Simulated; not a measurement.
# H_i (bond centre, by S) (+1) in a 48-atom cell of LaS2 (P2_1/c), part 2 of 2

Aim: the structure, spin and electronic states of H_i (bond centre, by S) in LaS2 (P2_1/c) with charge +1. The model is a cell of 48 host atoms with 1 H put in.

Plane-wave PAW DFT, PBEsol; relaxation and single points of a defect supercell at fixed charge in a uniform background.

So far. Step 2 (Relaxing the atoms, PBEsol): Among the atoms that came to bonding distance: S19–S21 2.16 Å (from 3.08).

### 3. Single point

Level of this step: plane-wave PAW DFT, PBEsol; single point of a charged defect supercell on the structure relaxed with PBEsol.

This run also reports how far each state near the gap is spread.

Contents of qp1.point/input.yaml:

```yaml
crystal:
  checkpoint: "../qp1.relax.run"
  host: checkpoint
total_charge: 1
basis:
  ecutwfc: 420
  xc_grid: 2
hamiltonian:
  xc: pbesol
kpoints:
  mp_grid: { grid: [1, 1, 1] }
scf:
  occupations: { method: fixed }
  max_iter: 60
output:
  forces: true
  eigenvalues: true
  charged_corrections:
    epsilon: [[8.03, 0.0, 0.07], [0.0, 9.13, 0.0], [0.07, 0.0, 10.73]]
    static_epsilon: [[16.66, 0.0, -0.42], [0.0, 20.71, 0.0], [-0.42, 0.0, 22.39]]
    defect_position: [0.25, 0.25, 0.0]
  eigenstates: { localisation: true }
  populations: true
  band_densities: [{ bands: [v1, v1] }, { bands: [c1, c1] }]
  write_density: true
  write_potential: true
  volumetric_format: npy
checkpoint:
  read: "../qp1.relax.run"
  write: "../qp1.point.run"
  compress: false
  write_wavefunctions: false
  write_every: 100000
```

Run with:

```sh
$ dft run input.yaml --threads 4 --pin off --max-ram 6594MiB --backend cpu --events-out ev --progress --plain --runs-dir out
```

Numbers of over 12 decimals in the logs are rounded to 6 here.

Output:

```text
[...]
crystal.checkpoint: the structure is that of <dir>, a `relax` run, at its step 24: its result, under pbesol at a charge of 1 e; 49 atoms read, 0 with a starting moment; crystal.structure_sha256 for this input is
La: projections on atomic orbitals take those of the free atom [Kr 4d10] 4f0 5s2 5p6 5d1 6s2, of charge +0.00 (hamiltonian.pseudopotentials.projection_atoms); the dataset's partial waves leave at most 1.9e-5 of an orbital's norm unspanned inside its sphere
[...]
Crystal: 49 atoms, lattice volume = 1065.931 Å³
Basis set: ecut = 420 eV, 20813 PW (Γ), exchange–correlation on 180×180×180 points (8 copies of the dense FFT grid, shifted against one another)
Bands: 233, of which v1, the nominal top of the filled ones, is band 184 counted from 1 (183 counted from 0)
Symmetry: 1 space group operations
[...]
k-points: 1
[...]
SCF iter   1: F=—  HF=-127014.391616 eV  |F-HF|=—  |Δ(HF+E_count)|=         —  Δρ=1.25e-6  dr2=2.72e-8  ethr=2.34e-11  ⟨swp⟩=3.0  Hψ=568  notcnv=0
[...]
SCF iter   2: F=-127014.391616 eV  HF=-127014.391616 eV  |F-HF|=1.21e-9  |Δ(HF+E_count)|=  5.82e-10  Δρ=6.70e-7  dr2=4.63e-9  ethr=7.40e-12  ⟨swp⟩=8.0  Hψ=1266  notcnv=0
SCF 1 converged in 2 iterations: F = -127014.391616 eV  dr2 = 4.63e-9
[...]
SCF converged after 2 iterations
Free energy (F): -127014.391616 eV
[...]
Internal energy: -127014.391616 eV  (E = F + TS)
E sigma→0 (E₀):  -127014.391616 eV
Fermi energy:    9.597382 eV
[...]
--- Forces (eV/Å), atoms counted from 1 ---
  atom   1  La    -0.00041739    -0.00123231    -0.00181332
  atom   2  La     0.00110709    -0.00015087    -0.00032287
  [... 6 atoms left out ...]
  atom   9  La     0.00074741    -0.00068260    -0.00184628
  [... 11 atoms left out ...]
  atom  21  S      0.00039070     0.00088762    -0.00122150
  [... 1 atom left out ...]
  atom  23  S      0.00214555    -0.00182026    -0.00461003
  [... 1 atom left out ...]
  atom  25  S      0.00085673    -0.00158597    -0.00461155
  [... 3 atoms left out ...]
  atom  29  S     -0.00037581    -0.00133740     0.00230271
  [... 1 atom left out ...]
  atom  31  S     -0.00089097    -0.00016546    -0.00001296
  [... 1 atom left out ...]
  atom  33  S      0.00030273    -0.00097949     0.00015155
  [... 7 atoms left out ...]
  atom  41  S     -0.00077537     0.00074363     0.00009157
  [... 7 atoms left out ...]
  atom  49  H      0.00012116     0.00163289     0.00031853
  max |Σ_I F_I| component: 1.16e-5 eV/Å
[...]
F Makov-Payne    = n/a  (the rows are of the electrons' constant alone; dft place-levels tells what screens the charge)
[...]
--- Band table (eV) ---
[...]
--- Löwdin populations: 49 sites ---
  site symbol       q [e]
     0     La     10.5024
     1     La     10.5415
  [... 6 atoms left out ...]
     8     La     10.4947
  [... 11 atoms left out ...]
    20      S      6.0773
  [... 1 atom left out ...]
    22      S      6.0764
  [... 1 atom left out ...]
    24      S      6.0425
  [... 3 atoms left out ...]
    28      S      6.1108
  [... 1 atom left out ...]
    30      S      6.0266
  [... 1 atom left out ...]
    32      S      6.3057
  [... 7 atoms left out ...]
    40      S      6.3135
  [... 7 atoms left out ...]
    48      H      0.8841
  spilling = 0.004210 (of n_electrons = 368.000000)
--- Band densities, each state counted as filled ---
  window                                       electrons  max residual (eV)  cut levels
  bands: [v1, v1]                               2.000000             1.9e-9           0
  bands: [c1, c1]                               2.000000             5.7e-5           0
```

The job ended after 6.7 s (4 threads of Arm Neoverse V2, shared host; peak memory 1.3 GiB).

From eigenstates.tsv, first k-point; energies on the run's zero. The participation number counts the atoms that a state is spread over, of 49; bands count from 0.

```tsv
spin	band	energy (eV)	occupation	participation	largest share on	share
both	178	8.595	2.00	26.7	S40	0.08
both	179	8.671	2.00	22.6	S21	0.08
both	180	8.797	2.00	20.7	S17	0.12
both	181	9.267	2.00	30.0	S34	0.05
both	182	9.406	2.00	12.5	S30	0.15
both	183	9.597	2.00	13.7	S27	0.15
both	184	10.023	0.00	34.9	La7	0.04
both	185	11.187	0.00	13.8	S28	0.17
both	186	11.272	0.00	17.7	S21	0.14
both	187	11.359	0.00	32.4	La3	0.05
both	188	11.400	0.00	31.2	La14	0.05
```

Under PBEsol at the zone centre alone, the highest filled state is spread over 14 of 49 atoms, and the lowest empty one, 0.43 eV above it, is spread over 35 of 49 atoms.

Löwdin populations of the atoms near the centre, and their excess over far atoms of the same element, which can also hold differences between inequivalent host sites (the log counts sites from 0):

```tsv
atom	distance from the centre (Å)	electrons	excess
S29	0.96	6.111	-0.075
H49	1.26	0.884	-
S21	1.89	6.077	-0.109
La1	2.72	10.502	-0.038
La9	2.74	10.495	-0.045
S33	3.27	6.306	0.120
S41	3.29	6.314	0.128
S31	3.44	6.027	-0.159
```

Smooth density of the highest filled band in the ab plane at fractional z = 1.000, through the centre, with atoms of La and S within 0.45 Å of it.

Ten steps, logarithmic in the rise over the least value, from '0' (0.00 × 1e-2 Å⁻³) to '9' (4.42 × 1e-2 Å⁻³), each cell a mean:
```
1444200024310000000000100000023441
0233200001100001110000000001101221
0012200000000001111000000013443100
0022100000000001100000000014676421
2343100000000000000001102443576533
2133100000011001221134532677434332
0000000111123344542257873466510110
0000000111223454310147986224320000
0000000011001452133125776313320000
0000000000002442135431344213423100
0000000100013454136663011134444200
0000002310014676326765200355222100
0001223200014677514654200232000000
0001223101101455411443200000000000
0000013200244212210454100000000000
0000022332377752102563000000000000
0000013567579865556652000000000000
0001102689956765554430000000000000
1123431479862333210000000000001112
0024653146641000000000000000001110
0013554113431000000000000000001011
1211233201323200010000000000011000
2443011111343200000000000100112210
2454200014431000000001001100123430
```
Columns run along a (12.1 Å), rows up along b (12.2 Å). Atoms in or near the plane, at fractional coordinates: La at (0.31, 0.04), La at (0.83, 0.55), La at (0.46, 0.70), La at (0.95, 0.21), La at (0.17, 0.45), La at (0.67, 0.95), La at (0.05, 0.80), La at (0.55, 0.30), S at (0.37, 0.29).

Smooth density of the lowest empty band in the ab plane at fractional z = 1.000, through the centre, with atoms of La and S within 0.45 Å of it.

Values in units of 1e-2 Å⁻³, 13 rows by 16 columns, each cell a mean:
```
0.0 0.1 0.4 0.8 1.1 0.1 0.1 0.1 0.1 0.4 0.3 0.2 0.1 0.0 0.0 0.0
0.0 0.4 1.1 0.8 0.6 0.1 0.0 0.3 0.6 1.1 0.6 0.0 0.0 0.0 0.0 0.0
0.2 0.3 0.4 0.2 0.2 0.1 0.1 0.4 0.7 0.4 0.1 0.0 0.0 0.0 0.0 0.1
0.8 0.1 0.1 0.1 0.0 0.1 0.4 0.2 0.2 0.1 0.0 0.0 0.0 0.0 0.2 0.7
0.4 0.1 0.1 0.3 0.4 0.7 0.6 0.1 0.0 0.0 0.0 0.0 0.0 0.3 0.9 0.7
0.2 0.1 0.1 0.6 0.7 0.5 0.3 0.0 0.0 0.0 0.0 0.0 0.1 0.4 0.9 0.3
0.0 0.1 0.2 0.6 0.4 0.1 0.0 0.0 0.0 0.0 0.1 0.4 0.8 0.2 0.1 0.0
0.4 1.0 0.6 0.1 0.0 0.0 0.0 0.0 0.0 0.3 0.7 0.8 0.8 0.2 0.1 0.3
0.8 0.8 0.3 0.0 0.0 0.0 0.0 0.0 0.1 0.4 0.8 0.4 0.3 0.1 0.0 0.5
0.7 0.2 0.0 0.0 0.0 0.0 0.0 0.3 0.6 0.3 0.1 0.0 0.0 0.2 0.3 0.6
0.1 0.0 0.0 0.0 0.0 0.1 0.4 0.7 0.6 0.1 0.1 0.2 0.3 0.5 0.3 0.1
0.0 0.0 0.0 0.0 0.1 0.6 1.2 0.5 0.3 0.1 0.1 0.5 0.9 1.0 0.4 0.0
0.0 0.0 0.0 0.1 0.3 0.3 0.2 0.1 0.1 0.1 0.1 1.1 0.9 0.3 0.1 0.0
```
Columns run along a (12.1 Å), rows up along b (12.2 Å). Atoms in or near the plane, at fractional coordinates: La at (0.31, 0.04), La at (0.83, 0.55), La at (0.46, 0.70), La at (0.95, 0.21), La at (0.17, 0.45), La at (0.67, 0.95), La at (0.05, 0.80), La at (0.55, 0.30), S at (0.37, 0.29).

Electrostatic potential energy in the ab plane at fractional z = 1.000, through the centre, with atoms of La and S within 0.45 Å of it. With pseudopotentials it is smooth inside the atoms' cores, unlike the true potential.

Ten even steps from '0' (-36 eV) to '9' (13 eV), each cell a mean:
```
9999999874335899999840240279999999
9999999998889999999840220479999999
8655789999999999999864224789999999
4100268999999999999988788887689997
0141068999999888889999998852258986
2000379999997532468998756753369986
6545799999984000047997313787899998
9889999999973011048997435899999999
9999999999986312479999888886668899
9999999999998877899999998731014799
9999877789999999999999998403502799
9997411258999999999999998500104799
9984023027999999999999998753357999
9974022037999999999999999988899999
9986312478999999986557899999999999
9998878888768999740002689999999999
9999999985214898511411689999998788
7999999984114898620003799999863225
6899999997668999865467999999720101
7898889999989999998899999998610102
8999999998667899999999999999752236
9999999873001589999999999999987788
9999999740440279999998777899999999
9999999740110489999974102589999999
```
Columns run along a (12.1 Å; values clipped at the 3rd and 97th percentile), rows up along b (12.2 Å). Atoms in or near the plane, at fractional coordinates: La at (0.31, 0.04), La at (0.83, 0.55), La at (0.46, 0.70), La at (0.95, 0.21), La at (0.17, 0.45), La at (0.67, 0.95), La at (0.05, 0.80), La at (0.55, 0.30), S at (0.37, 0.29).

From the caveats of place-levels on the PBEsol run of this state at the zone centre alone, each cut to its opening words:

- charge +1: how wide its charge is, is not read beside other atoms or cores, and a band state would take no correction
- charge +1: its only k-point is the zone centre, where a defect's energies can be off by tenths of an eV or more
- charge +1: the far atoms show a dipole or second moment of the defect's charge, for which the correction takes or leaves out 1.2 eV: further moments aren't read, and the [...]
- charge +1: its displacements don't fall off away from the defect: farther atoms stand 0.061 Å off the host's places

### 4. What came out

* charge: +1
* total moment: none, the run has no spin polarisation
* energy gained in the first finished relaxation of this state as set up: 10.25 eV, from the start as set up
* largest displacement from the places given at the start: 1.26 Å
* neighbours of H49: S 1.40, S 2.46, S 2.46, S 2.54, S 2.59, La 2.70 Å
* correction by place-levels, image charge and alignment (PBEsol): -0.01 eV
* highest filled state at the first k-point: spread over 14 of 49 atoms
* lowest empty state at the first k-point: 0.43 eV above it, spread over 35 of 49 atoms

What this shows: At charge +1 the cell relaxes by 10.25 eV from its start (a figure that depends in part on that start) in its first finished relaxation; after the last one (PBEsol) atoms stand up to 1.26 Å from the places given at the start; at the first k-point the highest filled state is spread over 14 of 49 atoms and the lowest empty one lies 0.43 eV above it. place-levels (PBEsol) holds charge +1 at 0 μB, and puts (+1/0) at 0.38 eV above the valence top, with a gap of 0.42 eV. The energy fell by 10.245 eV from the randomly displaced start; against the sites as typed, H49 ends farthest off, by 1.26 Å, once the mean shift is taken out. H49 ends 1.26 Å from where it was put, so the defect's name tells the start alone. Filled and empty levels lie under 1 eV apart, and no spin-polarised run was made, so a triplet could lie lower. Keep in mind: sampling at the zone centre alone can move energies of charged and open-shell states by tenths of an eV or more in cells of this size; the images are only 8.1 Å apart; PBEsol makes the gap too small and tends to spread out bound carriers; spin–orbit coupling, which can matter with heavy atoms, is left out.

[Logs are printed without paths, hosts, clocks, repeated set-up lines and the standing remarks that a program may print on its own settings, such as how far it seeks lower states.]

[Hosts, paths, dates, database ids (printed as entryN), source tags and the programs' standing remarks are cut or masked in the printed files.]

[A defect's name tells the site on which it was built; relaxed atoms can leave that site.]

[For some hosts the program warned that the k-mesh of the response run may be too coarse for force constants and the static dielectric constant; such warnings are not shown here.]
